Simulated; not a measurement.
Entries from a set of simulations; values are calculated unless marked as measured.

```
! title: hypothetical Gd2AlCu2: parallel and opposed starts
! method: PBE with U = 6 eV on Gd f; plane-wave spin-polarised DFT, collinear, default PAW files, self-consistent single point (and 3 further levels or steps)
! program: unnamed code
! settings of one run: cutoff 420 eV, 10×10×10 k-mesh, Fermi-Dirac occupations, smearing width 0.1 eV, start orbitals atoms
! cost: 7 runs, 39 min in all on 2 threads of Arm Neoverse V2, shared host (the runs of this entry)
! notes: The structure was built from a prototype and need not be the compound’s stable phase. In doubt: couplings from runs with rigid moments are approximate, which bears on exchange couplings and what follows from them; warnings of the run leave room for a lower electronic state (in some of the runs), so energies may not be the lowest and differences between runs may mislead. The run is spin-polarised, with a total moment of 14.96 μB a cell. The program’s warnings: filled band counts differ across k points. Functional: PBE with U = 6 eV on Gd f. The 4f shell is half filled, so it carries no orbital moment to first order.
! lowest state found: ferromagnetic (initial ferro ++)
! largest site moment in that state: 7.15 μB
! net moment a cell in that state: 15.0 μB
! next state: antiferromagnetic, 8.64 meV a magnetic atom higher
CELL_PARAMETERS angstrom
2.09804 -6.86715 0.00000
2.09804 6.86715 0.00000
0.00000 0.00000 3.65577
ATOMIC_POSITIONS crystal
Gd 0.37258 0.62742 0.50000
Gd 0.62742 0.37258 0.50000
Al 0.00000 0.00000 0.00000
Cu 0.19652 0.80348 0.00000
Cu 0.80348 0.19652 0.00000
```

[Logs and program files are shortened in this print: banners, set-up blocks, solver, clock and traceback lines can be left out without a mark of their own.]

[Logs are printed without paths, hosts, clocks, repeated set-up lines and the standing remarks that a program may print on its own settings, such as how far it seeks lower states.]

[Hosts, paths, dates, database ids (printed as entryN), source tags and the programs' standing remarks are cut or masked in the printed files.]

[Where a cell is said to come from a database of computed structures, the database is the Materials Project.]
